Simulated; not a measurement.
# FeS2 (Marcasite): a many-body input that goes wrong, and its mend

What is wrong with this input for FeS2 (Marcasite)?

Method: G0W0 on PBE, plane waves, PAW.

In doubt: one-shot GW on d or f shells is unsure, so the values of those runs are not to be relied on.

## Step 1: Starting point

The structure is orthorhombic, space group Pnnm (No. 58). Conventional cell: a = 4.445 Å, b = 5.425 Å, c = 3.386 Å, α = 90.00°, β = 90.00°, γ = 90.00°. Nearest to Fe lie 6 S at 2.24 to 2.25 Å. Nearest to S lie 1 S at 2.21 Å and 3 Fe at 2.24 to 2.25 Å. Farther neighbours and most contacts between anions are not listed.

The cell and positions come from the Crystallography Open Database and are kept as given unless a step says otherwise. The default PAW set here is soft_2. Its files were made with PBE.

## Step 2: First try

The input, input.yaml:

```yaml
crystal:
  lattice:
    - [4.4446, 0.0, 0.0]
    - [0.0, 5.4246, 0.0]
    - [0.0, 0.0, 3.3864]
  atoms:
    - { symbol: Fe, position: [0.0, 0.0, 0.0] }
    - { symbol: Fe, position: [0.5, 0.5, 0.5] }
    - { symbol: S, position: [0.2004, 0.3787, 0.0] }
    - { symbol: S, position: [0.7996, 0.6213, 0.0] }
    - { symbol: S, position: [0.7004, 0.1213, 0.5] }
    - { symbol: S, position: [0.2996, 0.8787, 0.5] }
kpoints:
  mp_grid: { grid: [4, 2, 4] }
hamiltonian:
  xc: pbe
scf:
  occupations: { method: fixed }
gw:
  n_empty_bands: 4
  ecut_chi: 40
  qp_bands: [v2, c2]
  qp_kpoints: band_edges
  screening: { model: contour_deformation }
```

Started as:

```console
$ dft run input.yaml --threads 3 --pin off --max-ram 92160MiB --backend cuda --events-out ev --progress --plain --runs-dir out --devices 1 --max-vram 13GiB
```

Numbers of over 12 decimals in the logs are rounded to 6 here.

The log of the run:

```text
GPUs: using 1 of 1 available (devices: 1).
Engine: dft, x86_64-unknown-linux-gnu
Pseudopotentials: kind: paw
Pseudopotential: Fe, paw, valence charge 16, recommended cutoff 420 eV (normal), Fe.paw
Pseudopotential: S, paw, valence charge 6, recommended cutoff 420 eV (normal), S.paw
Functional definition: PBE
  parameter kappa = 0.804
  parameter beta = 0.066725
  exchange = pbe_x(kappa = kappa, mu = beta*pi^2/3)
  correlation = pbe_c(beta = beta)
device memory: the entry about to start is reckoned to put 1.3 GiB on a device that reports 50.9 GiB free (of which the cap on the GPU budget leaves the run 13.0 GiB)
GPU FFT provider: cuFFT
GPU libraries: cuBLAS 13.8.2, cuFFT 12.4.0, cuSOLVER 12.3.4
Crystal: 6 atoms, lattice volume = 81.647 Å³
Basis set: ecut = 420 eV, 1607 PW (Γ)
Bands: 34, of which v1, the nominal top of the filled ones, is band 28 counted from 1 (27 counted from 0)
Symmetry: 8 space group operations
Space group: Pnnm (ITA 58), of the structure as read, at distance tolerance 4.3e-5 Å
k-points: 18 of 32
Non-local potential: Fe, projectors of the file, l = 0: 3, l = 1: 2, l = 2: 3, l = 3: 1
Non-local potential: S, projectors of the file, l = 0: 2, l = 1: 2, l = 2: 2
PAW form: soft (Blöchl's): semilocal exchange-correlation on the pseudo side does not see the compensation charge
PAW one-centre angular grid: Fe, 590 points (default); XC on 64 Gauss nodes
PAW one-centre angular grid: S, 110 points (default); XC on 64 Gauss nodes
Initial density: superposition of atomic densities (neutral atoms: chi_scale 0, normalization atom), corrected by the library's trained network
Initial wavefunctions: pseudopotential atomic-orbital guess
GPU buffer pool allocated for 28800 grid points (all kernels)
GPU transforms: local potential and band sums: pruned to the plane-wave sphere, on 30×40×24
Functional: x = pbe(κ = 0.804, μ = 0.219515), c = pbe(β = 0.066725)
SCF iter   1: F=—  HF=-12572.385367 eV  |F-HF|=—  |Δ(HF+E_count)|=         —  Δρ=6.25e-3  dr2=9.04e-3  ethr=1.77e-3  ⟨swp⟩=4.7  Hψ=2163  notcnv=0  defer=66
preconditioner: auto → Resta (q_TF=auto, 2.562 Å⁻¹)  ε∞=13.1  [insulator: Δε(μ)=0.901 eV  Ē_g=7.468 eV  n_scr=20 (ndim 8)  ℏωp=26.0 eV  f_vac=0.000  ε∞_Penn≈13.1]
SCF iter   2: F=—  HF=-12572.381949 eV  |F-HF|=—  |Δ(HF+E_count)|=   3.42e-3  Δρ=3.36e-3  dr2=3.13e-3  ethr=1.61e-5  ⟨swp⟩=2.0  Hψ=1147  notcnv=0  defer=72
SCF iter   3: F=—  HF=-12572.383467 eV  |F-HF|=—  |Δ(HF+E_count)|=   1.52e-3  Δρ=4.55e-3  dr2=1.53e-2  ethr=5.59e-6  ⟨swp⟩=2.4  Hψ=1097  notcnv=0  defer=72  recentre
SCF iter   4: F=—  HF=-12572.381889 eV  |F-HF|=—  |Δ(HF+E_count)|=   1.58e-3  Δρ=5.82e-4  dr2=1.31e-4  ethr=5.59e-6  ⟨swp⟩=2.7  Hψ=972  notcnv=0  defer=69
SCF iter   5: F=—  HF=-12572.381896 eV  |F-HF|=—  |Δ(HF+E_count)|=   6.83e-6  Δρ=1.22e-4  dr2=8.78e-6  ethr=2.34e-7  ⟨swp⟩=2.6  Hψ=914  notcnv=0  defer=53
SCF iter   6: F=—  HF=-12572.381899 eV  |F-HF|=—  |Δ(HF+E_count)|=   3.06e-6  Δρ=4.34e-5  dr2=1.24e-6  ethr=1.57e-8  ⟨swp⟩=2.2  Hψ=872  notcnv=0  defer=32
SCF iter   7: F=—  HF=-12572.381899 eV  |F-HF|=—  |Δ(HF+E_count)|=   2.73e-7  Δρ=1.61e-5  dr2=1.78e-7  ethr=2.22e-9  ⟨swp⟩=2.2  Hψ=926  notcnv=0  defer=32
SCF iter   8: F=-12572.381899 eV  HF=-12572.381899 eV  |F-HF|=2.16e-8  |Δ(HF+E_count)|=  7.49e-10  Δρ=5.94e-6  dr2=2.60e-8  ethr=1.79e-10  ⟨swp⟩=7.8  Hψ=1985  notcnv=0
SCF 1 converged in 8 iterations: F = -12572.381899 eV  dr2 = 2.60e-8
[...]
device memory: the entry about to start is reckoned to put 1.8 GiB on a device that reports 49.3 GiB free (of which the cap on the GPU budget leaves the run 13.0 GiB)
NSCF: frozen V_eff on 18 k-points
[...]
device memory: the entry about to start is reckoned to put 1.2 GiB on a device that reports 48.5 GiB free (of which the cap on the GPU budget leaves the run 13.0 GiB)
NSCF: frozen V_eff on 18 k-points
G₀W₀ screening: q 1/18
[... further progress lines ...]
[...]
E_closure    = -0.000000  (closes the sum)
  Σ components = -12572.381899   (vs F -12572.381899, Δ=0.00e0)
--- Band table (eV; the first three rows and the last of 18) ---
  k-point 0: bands = [... 24 lower, 11.5304, 11.7522, 11.7988, 11.9763, 13.7286, 13.9173, 15.2869, 15.5776, ... 2 higher]
  k-point 1: bands = [... 24 lower, 11.5553, 11.5696, 12.3210, 12.4337, 14.0542, 14.1641, 14.2036, 14.9668, ... 2 higher]
  k-point 2: bands = [... 24 lower, 11.5871, 11.5871, 12.1223, 12.1223, 13.9601, 13.9601, 14.1521, 14.1521, ... 2 higher]
  k-point 17: bands = [... 24 lower, 11.8956, 11.8956, 12.1678, 12.1678, 14.1756, 14.1756, 14.5422, 14.5422, ... 2 higher]
--- G₀W₀: contour deformation, 7 samples at zero and on the imaginary axis and 1 off it, 32 q-points, 4 empty bands' worth ---
  eigenvalues of the whole cell's RPA ε∞ on this k-mesh (on a slab, of 1 + 4πα/V) = 14.1796, 15.9181, 17.2267; static W/v taken at q = 0 is 0.064324
  gw.qp_kpoints: band_edges: 18 of 18 stored k-points solved, in 1 pass; an edge of the gap read off the rows below is read off those points alone
  `?` marks the rows in doubt; gw_qp.tsv's column doubts and the gw_qp event give each row's grounds
    ik  band        ε_KS         Σx   Σc(E_QP)       V_xc       Z   E_QP_lin       E_QP  E_QP is
     0    27     11.7988   -33.8193     5.6402   -29.3413  0.5803    12.9057    12.9610  root ?
     0    28     11.9763   -30.7281     3.7353   -28.3801  0.6120    13.3112    13.3636  root
     0    29     13.7286   -11.5469    -2.1775   -15.5209  0.7649    15.6558    15.5252  root ?
     0    30     13.9173   -25.5849    -2.6282   -30.2418  0.6451    16.0836    15.9460  root ?
     1    27     12.3210   -33.5048     5.6613   -28.8268  0.6006    13.2685    13.3044  root
     1    28     12.4337   -33.5284     5.8542   -28.5386  0.6003    13.2690    13.2981  root
     1    29     14.0542   -23.9308    -3.1670   -29.0894  0.6459    16.2002    16.0458  root ?
     1    30     14.1641   -21.8210    -2.9695   -26.9080  0.6625    16.4017    16.2816  root ?
     2    27     12.1223   -35.6060     6.7684   -29.8060  0.5703    13.0450    13.0908  root ?
     2    28     12.1223   -35.6060     6.7684   -29.8060  0.5703    13.0450    13.0908  root ?
     2    29     13.9601   -22.1987    -4.2244   -28.6316  0.6421    16.3249    16.1686  root ?
     2    30     13.9601   -22.1987    -4.2244   -28.6316  0.6421    16.3249    16.1686  root ?
     3    27     12.1728   -32.5357     5.2443   -28.3519  0.6069    13.1943    13.2334  root
     3    28     12.1728   -32.5357     5.2443   -28.3519  0.6069    13.1943    13.2334  root
     3    29     13.6423   -20.2193    -1.9038   -24.2375  0.7014    15.8843    15.7566  root ?
     3    30     13.6423   -20.2193    -1.9038   -24.2375  0.7014    15.8843    15.7566  root ?
     4    27     12.4773   -33.3547     5.9388   -28.2990  0.6066    13.3302    13.3604  root
     4    28     12.4773   -33.3547     5.9388   -28.2990  0.6066    13.3302    13.3604  root
     4    29     13.8778   -20.7611    -3.5836   -26.5544  0.6668    16.2351    16.0874  root ?
     4    30     13.8778   -20.7611    -3.5836   -26.5544  0.6668    16.2351    16.0874  root ?
     5    27     12.1489   -36.0395     6.8849   -30.0694  0.5673    13.0226    13.0637  root ?
[...]
6    28     12.1214   -27.8450     4.0886   -24.9205  0.6471    13.2465    13.2855  root
[...]
7    27     12.2695   -32.6701     5.8111   -27.8145  0.6049    13.1886    13.2249  root
     7    28     12.4722   -33.1659     5.7570   -28.3223  0.6078    13.3543    13.3856  root
[...]
9    27     12.0473   -31.6798     5.1600   -27.5863  0.6093    13.0732    13.1138  root
     9    28     12.0473   -31.6798     5.1600   -27.5863  0.6093    13.0732    13.1138  root
[...]
10    27     12.2871   -32.6186     5.7895   -27.7689  0.6034    13.1913    13.2270  root
    10    28     12.2871   -32.6186     5.7895   -27.7689  0.6034    13.1913    13.2270  root
[...]
12    27     12.4077   -28.4602     4.0824   -25.4927  0.6507    13.4900    13.5225  root
    12    28     12.4077   -28.4602     4.0824   -25.4927  0.6507    13.4900    13.5225  root
[...]
16    30     14.1602   -21.5462    -2.7879   -26.2649  0.6642    16.2230    16.0909  root ?
    17    27     12.1678   -36.1975     6.9487   -30.1536  0.5683    13.0327    13.0726  root ?
    17    28     12.1678   -36.1975     6.9487   -30.1536  0.5683    13.0327    13.0726  root ?
    17    29     14.1756   -15.3526    -2.1262   -19.5500  0.7344    16.3952    16.2467  root ?
    17    30     14.1756   -15.3526    -2.1262   -19.5500  0.7344    16.3952    16.2467  root ?
[key lines of the parts left out:]
SCF converged after 8 iterations
Free energy (F): -12572.381899 eV
Fermi energy:    12.477333 eV
```

Run time: 13 s. Hardware: 1 × NVIDIA H100 80GB HBM3 (shared by 6 runs) with 3 threads of AMD EPYC 7R13 (Zen 3), shared host; peak memory 1 GiB; 12 s of CPU time.

**Diagnosis.**

The run ended normally, though the input holds a fault or crude settings.

The fault: four empty bands in G0W0. The sums over empty states are cut off almost at the gap, so screening and correlation are far from complete.

It printed a gap of 2.00 eV, which is an artefact of the settings.

## Step 3: A better input

Now the one-shot GW correction: screening in the RPA, then the self-energy of the levels asked for.

Edit input.yaml of step 2 so:

```diff
@@ -13,3 +13,3 @@
 kpoints:
-  mp_grid: { grid: [4, 2, 4] }
+  mp_grid: { grid: [4, 4, 4] }
 hamiltonian:
@@ -19,4 +19,4 @@
 gw:
-  n_empty_bands: 4
-  ecut_chi: 40
+  n_empty_bands: 243
+  ecut_chi: 120
   qp_bands: [v2, c2]
```

The log of the run:

```text
GPUs: using 1 of 1 available (devices: 1).
[...]
GPU FFT provider: cuFFT
GPU libraries: cuBLAS 13.8.2, cuFFT 12.4.0, cuSOLVER 12.3.4
Crystal: 6 atoms, lattice volume = 81.647 Å³
Basis set: ecut = 420 eV, 1607 PW (Γ)
Bands: 34, of which v1, the nominal top of the filled ones, is band 28 counted from 1 (27 counted from 0)
[... 1 set-up line as in the run before ...]
[...]
k-points: 27 of 64
[...]
GPU buffer pool allocated for 28800 grid points (all kernels)
[...]
SCF iter   1: F=—  HF=-12572.392679 eV  |F-HF|=—  |Δ(HF+E_count)|=         —  Δρ=5.94e-3  dr2=8.93e-3  ethr=1.77e-3  ⟨swp⟩=4.8  Hψ=3294  notcnv=0  defer=95
[...]
SCF iter   8: F=-12572.389823 eV  HF=-12572.389824 eV  |F-HF|=1.53e-8  |Δ(HF+E_count)|=   2.98e-9  Δρ=5.21e-6  dr2=2.09e-8  ethr=1.79e-10  ⟨swp⟩=7.3  Hψ=3002  notcnv=0
SCF 1 converged in 8 iterations: F = -12572.389823 eV  dr2 = 2.09e-8
[...]
0    27     11.7988   -33.7970     5.1707   -29.3383  0.6386    12.4948    12.5108  root
     0    28     11.9841   -30.6315     2.9482   -28.3790  0.6618    12.6693    12.6798  root
     0    29     13.7284   -11.6223    -3.7381   -15.5217  0.7527    13.8901    13.8897  root
     0    30     13.9242   -25.6471    -3.7120   -30.2447  0.6693    14.8353    14.8097  root
     1    27     12.3233   -33.4380     5.2311   -28.8273  0.6557    12.9338    12.9438  root
     1    28     12.4335   -33.5090     5.5453   -28.5432  0.6575    13.0040    13.0130  root
     1    29     14.0615   -23.9823    -4.2799   -29.0941  0.6716    14.9177    14.8934  root
     1    30     14.1635   -21.7924    -4.3899   -26.9086  0.6793    14.9084    14.8899  root
[...]
26    27     12.1639   -36.1849     6.7226   -30.1514  0.6334    12.8368    12.8531  root
    26    28     12.1639   -36.1849     6.7226   -30.1514  0.6334    12.8368    12.8531  root
    26    29     14.1780   -15.4124    -3.7270   -19.5476  0.7249    14.5900    14.5862  root
    26    30     14.1780   -15.4124    -3.7270   -19.5476  0.7249    14.5900    14.5862  root
[key lines of the parts left out:]
SCF converged after 8 iterations
Free energy (F): -12572.389823 eV
Fermi energy:    12.475296 eV
```

Wall time 21 s (1 × NVIDIA H100 80GB HBM3 (shared by 6 runs) with 3 threads); peak memory 1.5 GiB.

This step gave:

```yaml
bands_summed: 271
rpa_eps_infinity_on_this_mesh_eigenvalues: 18.76, 19.77, 20.94
plane_waves_in_the_screening_matrix: 225
q_points_in_the_mesh: 64
g0w0_gap_on_the_mesh: 0.8479 eV
k_of_the_valence_top: 0.25, 0, 0.25
k_of_the_conduction_bottom: 0, 0, 0
starting_gap_on_the_mesh: 0.8874 eV
z_at_the_valence_top: 0.6617
z_at_the_conduction_bottom: 0.7527
least_direct_g0w0_gap_on_the_computed_points: 1.210 eV
```

The gap on the mesh goes from 0.89 eV to 0.85 eV, a correction of −0.04 eV, though a band edge has moved to another state.

## Step 4: Outcome

```
first try  : converged after 13 s
better run : G0W0 gap on the mesh 0.85 eV (4×4×4 mesh, 243 empty bands, screening to 120 eV)
```

**Reading.** The second run differs in: mesh, empty bands and screening cutoff (eV). Bands and cutoff are finite, so the gap is not at the basis limit. The miss can reach some tenths of an eV and take either sign; the mesh is an error of its own. The 4×4×4 mesh is coarse for this cell (its supercell is 14 Å along the shortest edge). The RPA ε∞ on it, from the PBE start, is 18.76, 19.77 and 20.94; such meshes misread the long-range screening, most where the gap is narrow. The runs have no spin polarisation. For a closed low-spin shell that is the natural state; where a d or f shell is open it is a constraint, and the gap is then not the crystal's own. With d states at the gap, one-shot GW leans hard on its start.

[Paths, hosts, dates, memory and timing lines, banners, echoed tables and standing remarks are left out of the program output.]

[Logs are printed without paths, hosts, clocks, repeated set-up lines and the standing remarks that a program may print on its own settings, such as how far it seeks lower states.]

[Runs of the session that timed out or met a known fault of the program may be left out.]

[Cells called generated may have been cut or substituted from an entry of the Crystallography Open Database or the Materials Project.]

[Hosts, paths, dates, database ids (printed as entryN), source tags and the programs' standing remarks are cut or masked in the printed files.]
